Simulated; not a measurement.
**NMR shift of metallic TiOs from a Zeeman field**

Wanted: spin susceptibility and spin part of the Knight shift of TiOs, from the response to a Zeeman field.

Main program and level: unnamed code; DFT, PBE, plane-wave PAW, default files (PAW set soft_2), collinear spin, scalar-relativistic.

### Step 1. Set-up

Symmetry: Pm-3m, No. 221, cubic system. The conventional cell has a = 3.080 Å, b = 3.080 Å, c = 3.080 Å, α = 90.00°, β = 90.00°, γ = 90.00°. Nearest to Os lie 8 Ti at 2.67 Å. Nearest to Ti lie 8 Os at 2.67 Å. Farther neighbours are not listed.

The cell is an entry of the Crystallography Open Database; it need not be the form that is stable at ambient conditions.

### Step 2. Applying a field to the spins

A field acting on the spins alone polarises the electrons at the Fermi level, and through exchange the cores. The spin density that this leaves at a nucleus gives the contact field (2μ₀/3) μB ρ_s, and its ratio to B is the isotropic contact shift K; the spin-dipolar anisotropy is not included. The field, 300 T, is far above laboratory fields so that the moment stands clear of numerical noise; it splits the spins by 35 meV, against a smearing of 50 meV. The net moment comes from states near the Fermi level, so the mesh must be dense.

File input.yaml:

```yaml
crystal:
  lattice:
    - [3.08, 0.0, 0.0]
    - [0.0, 3.08, 0.0]
    - [0.0, 0.0, 3.08]
  atoms:
    - { symbol: Os, position: [0.0, 0.0, 0.0] }
    - { symbol: Ti, position: [0.5, 0.5, 0.5] }
kpoints:
  mp_grid: { grid: [17, 17, 17] }
scf:
  lower_state_search: "off"
  occupations: { method: fermi_dirac, width: 0.05 }
  convergence: { dr2_threshold: 1.0e-10 }
hamiltonian:
  xc: pbe
output:
  efg:
    contact_densities: true
    quadrupole_moments_barn: { Os: 0.856, Ti: 0.302 }
  forces: false
  dos: { de: 0.02 }
  write_density: true
  write_potential: true
  elf: true
  volumetric_format: npy
magnetization:
  spin_polarized: true
  magnetic_field: 300
```

Command:

```console
> dft run input.yaml --threads 4 --pin off --max-ram 8192MiB --backend cpu --events-out ev --progress --plain --runs-dir out
```

Numbers of over 12 decimals in the logs are rounded to 6 here.

The program printed:

```text
[a pick of lines, long numbers rounded; other set-up, energy and force rows are left out]
Functional definition: PBE
Basis set: ecut = 420 eV, 587 PW (Γ)
Symmetry: 48 space group operations
k-points: 165 of 4913
SCF iter   1: F=—  HF=-13886.704669 eV  |F-HF|=—  |Δ(HF+E_count)|=         —  Δρ=6.63e-2 (↑6.61e-2 ↓6.63e-2)  dr2=8.10e0  dr2_m=3.46e-5  M=0.015 μB ∫|m|=0.015 μB  β_m=1.00  ethr=3.10e-3  ⟨swp⟩=4.4  Hψ=26737  notcnv=0
preconditioner: auto → none  [metal: Δε(μ)=0.007 eV  Ē_g=6.924 eV  σ=0.050 eV  W_gap=0.04  n_scr=6 (ndim 8)  ℏωp=23.8 eV  f_vac=0.000  D(μ)=0.88/eV (n_scr^D=6)  sad-step TF]
SCF iter   2: F=—  HF=-13883.637368 eV  |F-HF|=—  |Δ(HF+E_count)|=    3.07e0  Δρ=5.78e-2 (↑5.05e-2 ↓5.78e-2)  dr2=9.54e-1  dr2_m=6.38e-1  M=2.027 μB ∫|m|=2.027 μB  ethr=3.10e-3  ⟨swp⟩=2.8  Hψ=14684  notcnv=0  defer=452
SCF iter   3: F=—  HF=-13885.450988 eV  |F-HF|=—  |Δ(HF+E_count)|=         —  Δρ=6.34e-2 (↑6.34e-2 ↓3.96e-2)  dr2=5.56e-1  dr2_m=5.71e-1  M=0.119 μB ∫|m|=0.187 μB  β_m=0.30  ethr=3.10e-3  ⟨swp⟩=1.0  Hψ=6496  notcnv=0  defer=450
SCF iter   4: F=—  HF=-13885.464291 eV  |F-HF|=—  |Δ(HF+E_count)|=   1.33e-2  Δρ=4.01e-2 (↑4.01e-2 ↓3.06e-2)  dr2=1.19e-1  dr2_m=2.89e-1  M=0.091 μB ∫|m|=0.159 μB  β_m=0.30  ethr=1.98e-3  ⟨swp⟩=2.0  Hψ=10019  notcnv=0  defer=450
SCF iter   5: F=—  HF=-13885.540162 eV  |F-HF|=—  |Δ(HF+E_count)|=   7.59e-2  Δρ=2.64e-2 (↑2.35e-2 ↓2.64e-2)  dr2=9.75e-2  dr2_m=1.45e-1  M=0.071 μB ∫|m|=0.138 μB  β_m=0.30  ethr=4.24e-4  ⟨swp⟩=2.6  Hψ=13153  notcnv=0  defer=473
SCF iter   6: F=—  HF=-13885.571848 eV  |F-HF|=—  |Δ(HF+E_count)|=   3.17e-2  Δρ=1.78e-2 (↑1.71e-2 ↓1.78e-2)  dr2=1.02e-2  dr2_m=7.51e-2  M=0.054 μB ∫|m|=0.115 μB  β_m=0.30  ethr=3.48e-4  ⟨swp⟩=2.0  Hψ=8863  notcnv=0  defer=471
SCF iter   7: F=—  HF=-13885.595164 eV  |F-HF|=—  |Δ(HF+E_count)|=   2.33e-2  Δρ=1.21e-2 (↑1.21e-2 ↓1.19e-2)  dr2=5.08e-5  dr2_m=3.87e-2  M=0.042 μB ∫|m|=0.098 μB  β_m=0.30  ethr=3.63e-5  ⟨swp⟩=1.6  Hψ=9076  notcnv=0  defer=443
SCF iter   8: F=—  HF=-13885.605733 eV  |F-HF|=—  |Δ(HF+E_count)|=   1.06e-2  Δρ=8.68e-3 (↑8.68e-3 ↓8.66e-3)  dr2=2.43e-5  dr2_m=2.01e-2  M=0.034 μB ∫|m|=0.084 μB  β_m=0.65  ethr=1.82e-7  ⟨swp⟩=2.0  Hψ=11121  notcnv=0  defer=443
SCF iter   9: F=—  HF=-13885.618521 eV  |F-HF|=—  |Δ(HF+E_count)|=   1.28e-2  Δρ=2.79e-3 (↑2.79e-3 ↓1.23e-3)  dr2=8.17e-3  dr2_m=1.74e-4  M=0.010 μB ∫|m|=0.033 μB  β_m=0.45  ethr=8.66e-8  ⟨swp⟩=2.5  Hψ=12940  notcnv=0  defer=443
SCF iter  10: F=—  HF=-13885.617755 eV  |F-HF|=—  |Δ(HF+E_count)|=         —  Δρ=3.64e-4 (↑3.64e-4 ↓2.37e-4)  dr2=1.33e-4  dr2_m=8.13e-6  M=0.007 μB ∫|m|=0.007 μB  β_m=0.45  ethr=8.66e-8  ⟨swp⟩=5.1  Hψ=22776  notcnv=0  defer=302
SCF iter  11: F=—  HF=-13885.617849 eV  |F-HF|=—  |Δ(HF+E_count)|=   9.42e-5  Δρ=7.24e-4 (↑6.06e-4 ↓7.24e-4)  dr2=8.91e-4  dr2_m=3.31e-6  M=0.007 μB ∫|m|=0.007 μB  β_m=0.25  ethr=8.66e-8  ⟨swp⟩=2.0  Hψ=13866  notcnv=0  defer=324  recentre
SCF iter  12: F=—  HF=-13885.617745 eV  |F-HF|=—  |Δ(HF+E_count)|=   1.04e-4  Δρ=1.57e-4 (↑1.57e-4 ↓1.14e-4)  dr2=5.24e-6  dr2_m=4.35e-6  M=0.007 μB ∫|m|=0.007 μB  β_m=0.49  ethr=8.66e-8  ⟨swp⟩=2.0  Hψ=10820  notcnv=0  defer=324
SCF iter  13: F=—  HF=-13885.617747 eV  |F-HF|=—  |Δ(HF+E_count)|=   1.55e-6  Δρ=3.43e-5 (↑3.40e-5 ↓3.43e-5)  dr2=1.41e-9  dr2_m=3.11e-7  M=0.007 μB ∫|m|=0.007 μB  β_m=0.81  ethr=1.87e-8  ⟨swp⟩=1.8  Hψ=7703  notcnv=0  defer=324
SCF iter  14: F=—  HF=-13885.617748 eV  |F-HF|=—  |Δ(HF+E_count)|=   7.68e-7  Δρ=1.04e-5 (↑8.29e-6 ↓1.04e-5)  dr2=2.98e-9  dr2_m=2.32e-8  M=0.007 μB ∫|m|=0.007 μB  β_m=0.90  ethr=5.02e-12  ⟨swp⟩=3.0  Hψ=13089  notcnv=0  defer=324
SCF iter  15: F=—  HF=-13885.617748 eV  |F-HF|=—  |Δ(HF+E_count)|=   2.65e-8  Δρ=1.55e-6 (↑1.50e-6 ↓1.55e-6)  dr2=1.48e-9  dr2_m=2.37e-10  M=0.007 μB ∫|m|=0.007 μB  β_m=0.82  ethr=5.02e-12  ⟨swp⟩=2.9  Hψ=11961  notcnv=0  defer=324
SCF iter  16: F=—  HF=-13885.617748 eV  |F-HF|=—  |Δ(HF+E_count)|=  1.64e-10  Δρ=7.04e-7 (↑7.04e-7 ↓6.61e-7)  dr2=2.58e-10  dr2_m=6.51e-11  M=0.007 μB ∫|m|=0.007 μB  β_m=0.78  ethr=5.02e-12  ⟨swp⟩=2.0  Hψ=10899  notcnv=0  defer=324
SCF iter  17: F=-13885.617748 eV  HF=-13885.617748 eV  |F-HF|=3.64e-12  |Δ(HF+E_count)|=  6.18e-11  Δρ=2.20e-7 (↑2.20e-7 ↓1.87e-7)  dr2=1.82e-11  dr2_m=6.80e-12  M=0.007 μB ∫|m|=0.007 μB  β_m=0.87  ethr=1.00e-12  ⟨swp⟩=4.7  Hψ=17147  notcnv=0
SCF iter  18: F=-13885.617748 eV  HF=-13885.617748 eV  |F-HF|=3.64e-12  |Δ(HF+E_count)|=  7.28e-12  Δρ=4.09e-8 (↑4.09e-8 ↓3.61e-8)  dr2=4.94e-13  dr2_m=2.52e-13  M=0.007 μB ∫|m|=0.007 μB  β_m=0.93  ethr=1.00e-12  ⟨swp⟩=1.0  Hψ=14738  notcnv=0
SCF iter  19: F=-13885.617748 eV  HF=-13885.617748 eV  |F-HF|=0.00e0  |Δ(HF+E_count)|=  3.64e-12  Δρ=5.47e-9 (↑4.73e-9 ↓5.47e-9)  dr2=1.05e-14  dr2_m=4.69e-15  M=0.007 μB ∫|m|=0.007 μB  ethr=1.00e-12  ⟨swp⟩=1.0  Hψ=14738  notcnv=0
SCF converged after 19 iterations
Magnetization: 0.0074 μB (14.0037 up, 13.9963 down)
Absolute magnetization: 0.0074 μB (∫|ρ↑−ρ↓|, with the PAW one-centre terms)
Per-site moments (μB) at R_I (Å): [(0.000501131, 1.100285), (0.00449155, 1.100285)]
Free energy (F): -13885.617748 eV
Fermi energy:    20.362687 eV
--- PAW observables at the nuclei: V_zz in 10²¹ V/m², potentials from the cell's mean, atoms counted from 1 ---
  atom   1  Os V_zz =    +0.000000   η = 0.0000   by run symmetry: forbidden   C_q = +0.0000 MHz
            electrostatic potential = -15461.619311 V   contact ρ = 10311596.815674 e/Å³   contact ρ_s (e/Å³): all electrons -0.018717, valence -0.017986
  atom   2  Ti V_zz =    -0.000000   η = 0.0000   by run symmetry: forbidden   C_q = -0.0000 MHz
            electrostatic potential = -2541.315006 V   contact ρ = 56791.267037 e/Å³   contact ρ_s (e/Å³): all electrons -0.001684, valence +0.006506
--- Band table (eV; the first three rows and the last of 330) ---
  k-point 0 ↑: bands = ["-65.5810", "-36.6267", "-24.9688", "-24.9688", "-24.9688", "-12.7763", "-12.7763", "-12.7763", "11.8101", "15.0573", "15.0573", "18.9991", "18.9991", "18.9991", "22.1955", "22.1955", "24.0032", "24.0032", "24.0032", "29.2444", "29.2444"]
  k-point 1 ↑: bands = ["-65.5808", "-36.6262", "-24.9735", "-24.9682", "-24.9682", "-12.7850", "-12.7764", "-12.7764", "11.8863", "15.0933", "15.1151", "18.9846", "18.9846", "19.0270", "22.1178", "22.2228", "23.8299", "23.8299", "23.9572", "28.9657", "29.5040"]
  k-point 2 ↑: bands = ["-65.5802", "-36.6246", "-24.9869", "-24.9664", "-24.9664", "-12.8099", "-12.7766", "-12.7766", "12.1105", "15.2002", "15.2831", "18.9445", "18.9445", "19.1096", "21.8932", "22.3009", "23.3971", "23.3971", "23.8228", "28.2402", "30.1935"]
  k-point 164 ↓: bands = ["-65.5296", "-36.5244", "-25.0526", "-25.0523", "-25.0523", "-12.9374", "-12.9374", "-12.9363", "16.6492", "16.6955", "16.6955", "18.7600", "18.7896", "18.7896", "21.7297", "21.7297", "23.3760", "23.3760", "27.1504", "29.8645", "30.0432"]
```

Elapsed: 7.8 s, on 4 threads of Arm Neoverse V1, shared host; peak memory 0.51 GiB; 28 s of CPU time.

The moment is 0.00740 μB a cell, a spin susceptibility of 6.88 × 10⁻⁶ emu per mole of atoms. With 7.769 T for 1 e/Å³:

```csv
site,nucleus,contact shift (ppm),from valence states,rest (mostly cores)
Os,189Os,-485,-466,-19
Ti,47Ti,-44,169,-212
```

The split depends on the files: semicore shells that they treat as valence count in the first part.

### Step 3. Is the response linear?

The shift is a ratio that holds only while the moment grows in step with the field, so the field is doubled.

Changes to input.yaml since step 2:

```diff
@@ -21,9 +21,4 @@
   forces: false
-  dos: { de: 0.02 }
-  write_density: true
-  write_potential: true
-  elf: true
-  volumetric_format: npy
 magnetization:
   spin_polarized: true
-  magnetic_field: 300
+  magnetic_field: 600
```

The program printed:

```text
[a pick of lines, long numbers rounded; other set-up, energy and force rows are left out]
[...]
Basis set: ecut = 420 eV, 587 PW (Γ)
[... 1 set-up line as in the run before ...]
k-points: 165 of 4913
[...]
SCF converged after 19 iterations
Magnetization: 0.0147 μB (14.0074 up, 13.9926 down)
Absolute magnetization: 0.0148 μB (∫|ρ↑−ρ↓|, with the PAW one-centre terms)
Per-site moments (μB) at R_I (Å): [(0.00100668, 1.100285), (0.00889858, 1.100285)]
Free energy (F): -13885.617940 eV
Fermi energy:    20.363547 eV
[...]
atom   1  Os V_zz =    +0.000000   η = 0.0000   by run symmetry: forbidden   C_q = +0.0000 MHz
[...]
atom   2  Ti V_zz =    +0.000000   η = 0.0000   by run symmetry: forbidden   C_q = +0.0000 MHz
[...]
```

Elapsed: 6.8 s, on 4 threads; peak memory 0.49 GiB.

The moment goes from 0.00740 to 0.0147 μB, a factor of 1.99, and the shift of Os from -485 to -476 ppm. The response is linear on all sites, to 3 % of the larger of shift and valence part or 3 ppm; the largest move is +9 ppm, on Os.

### Step 4. Other settings

Each row names what differs in the settings from the first run, the PAW files staying the same unless named (PBE, default files (PAW set soft_2), mesh 17×17×17, fermi dirac smearing of 0.05 eV, cutoff 420 eV, 300 T). Shifts in ppm; times on 4 threads of Arm Neoverse V1, shared host.

```
                 run   time  χ_s (10⁻⁶ emu/mol)    Os   Ti
           first run  7.8 s                6.88  -485  -44
          mesh 6×6×6  2.2 s                8.64  -552  -39
              PBEsol  7.2 s                6.85  -372  -45
fermi dirac 0.025 eV  7.2 s                8.03  -689  -85
```

### Step 5. Outcome

```json
{
 "189Os contact shift": "-485 ppm",
 "47Ti contact shift": "-44 ppm",
 "spin susceptibility": "6.88 × 10⁻⁶ emu per mole of atoms"
}
```

In words: The spin part of the Knight shift is -485 ppm on Os and -44 ppm on Ti in the first run. For its size, with shifts under 60 ppm counted as 60, Ti moves most with the settings. No row of the table has a finer mesh on this cell, so the value may still hold a sampling error; the coarser mesh 6×6×6 differs by +5 ppm on Ti. Narrowing the smearing to 0.025 eV on the same mesh changes the shift of Ti by -41 ppm; a narrower smearing also needs a finer mesh, so this mixes a real change with noise. Another functional changes the shift of Ti by -1 ppm (PBEsol). Over the rows of this table on the first cell the shift spans -689 to -372 ppm on Os and -85 to -39 ppm on Ti. On Ti the cores give a negative part that outweighs the valence part, as is usual where d states carry the induced moment. 3 further runs of this session (failed, refused or on trial settings) are not shown. The orbital shift is left out; on d- and f-block metals such as Os and Ti it can be large. Spin-orbit coupling is missing.

[Logs are printed without paths, hosts, clocks, repeated set-up lines and the standing remarks that a program may print on its own settings, such as how far it seeks lower states.]

[Hosts, paths, dates, database ids (printed as entryN), source tags and the programs' standing remarks are cut or masked in the printed files.]
